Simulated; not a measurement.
# AlCo (Pm-3m): free strain along [001] against strain, fitted and tested on a withheld row

System: AlCo (Pm-3m), 1 Al and 1 Co in the cell. From the study “AlCo (Pm-3m): modes against uniaxial strain along [110]”.

Method: DFT PBEsol, scalar-relativistic, plane waves, PAW; PAW set soft_1. Settings shared by all rows: cutoff 420 eV. The runs are without spin polarisation, although Co often carries a moment. The PAW files were made for PBE; the program adapts parts of them to the functional of the run, but their partial waves stay those of PBE, an approximation that was not tested in this session. Only the zone centre was solved, so an instability at another wavevector cannot show here.

Stress is positive in compression; energies are extrapolated to zero smearing, and E0 is that at rest; the edges not held and the atoms are relaxed in each cell; all runs use 16×16×16 k points and Methfessel-Paxton smearing of 0.2 eV.

Results; the value marked ? is withheld:

```csv
strain (%),free strain along [001] (%)
-4,2.397
-3,1.702
-2,1.065
-1,0.488
0,0.000
1,-0.396
2,?
3,-1.013
4,-1.272
```

Q: What free strain along [001] should the row at strain = 2 % hold? Fit a suitable law to the other rows.

**Law.** A free edge answers a strain in proportion at first, so a cubic holds the ratio and its change. In symbols, y = c0 + c1 x + c2 x² + c3 x³, both in %, with free strain along [001] in %.

**Fit.** Least squares on 8 rows gives c0 = 0.015034, c1 = -0.44671, c2 = 0.034847 and c3 = -7.3764e-4.

```csv
strain (%),computed,fit,computed − fit
-4,2.397,2.4066,-0.0096
-3,1.702,1.6887,0.0133
-2,1.065,1.0537,0.0113
-1,0.488,0.4973,-0.0093
0,0.000,0.0150,-0.0150
1,-0.396,-0.3976,0.0016
3,-1.013,-1.0314,0.0184
4,-1.272,-1.2615,-0.0105
```

At zero strain the ratio is −c1 = 0.447, the Poisson ratio for this pair of directions.

**Prediction.** At strain = 2 % the law predicts -0.7449 %. The computed value is -0.726 %, 0.0189 above the prediction (2.5 % of it). The row lies between fitted rows, so this is an interpolation. The miss is 1.6 times the rms residual of the fit, 0.0120.

Wall times in the study that this comes from, which may hold more runs than are used here (PBEsol, AlCo, 2 atoms, cutoff 420 eV), all on 4 threads of Arm Neoverse V1, shared host:

| run | k-mesh | runs | wall time |
| --- | --- | --- | --- |
| cell relaxation | 14×14×14 | 1 | 3 s |
| cell relaxation | 16×16×16 | 9 | 3.5 to 16 s each |
| DFPT phonons | 16×16×16 | 9 | 8.8 to 37 s each |

[Logs are printed without paths, hosts, clocks, repeated set-up lines and the standing remarks that a program may print on its own settings, such as how far it seeks lower states.]

[Hosts, paths, dates, database ids (printed as entryN), source tags and the programs' standing remarks are cut or masked in the printed files.]
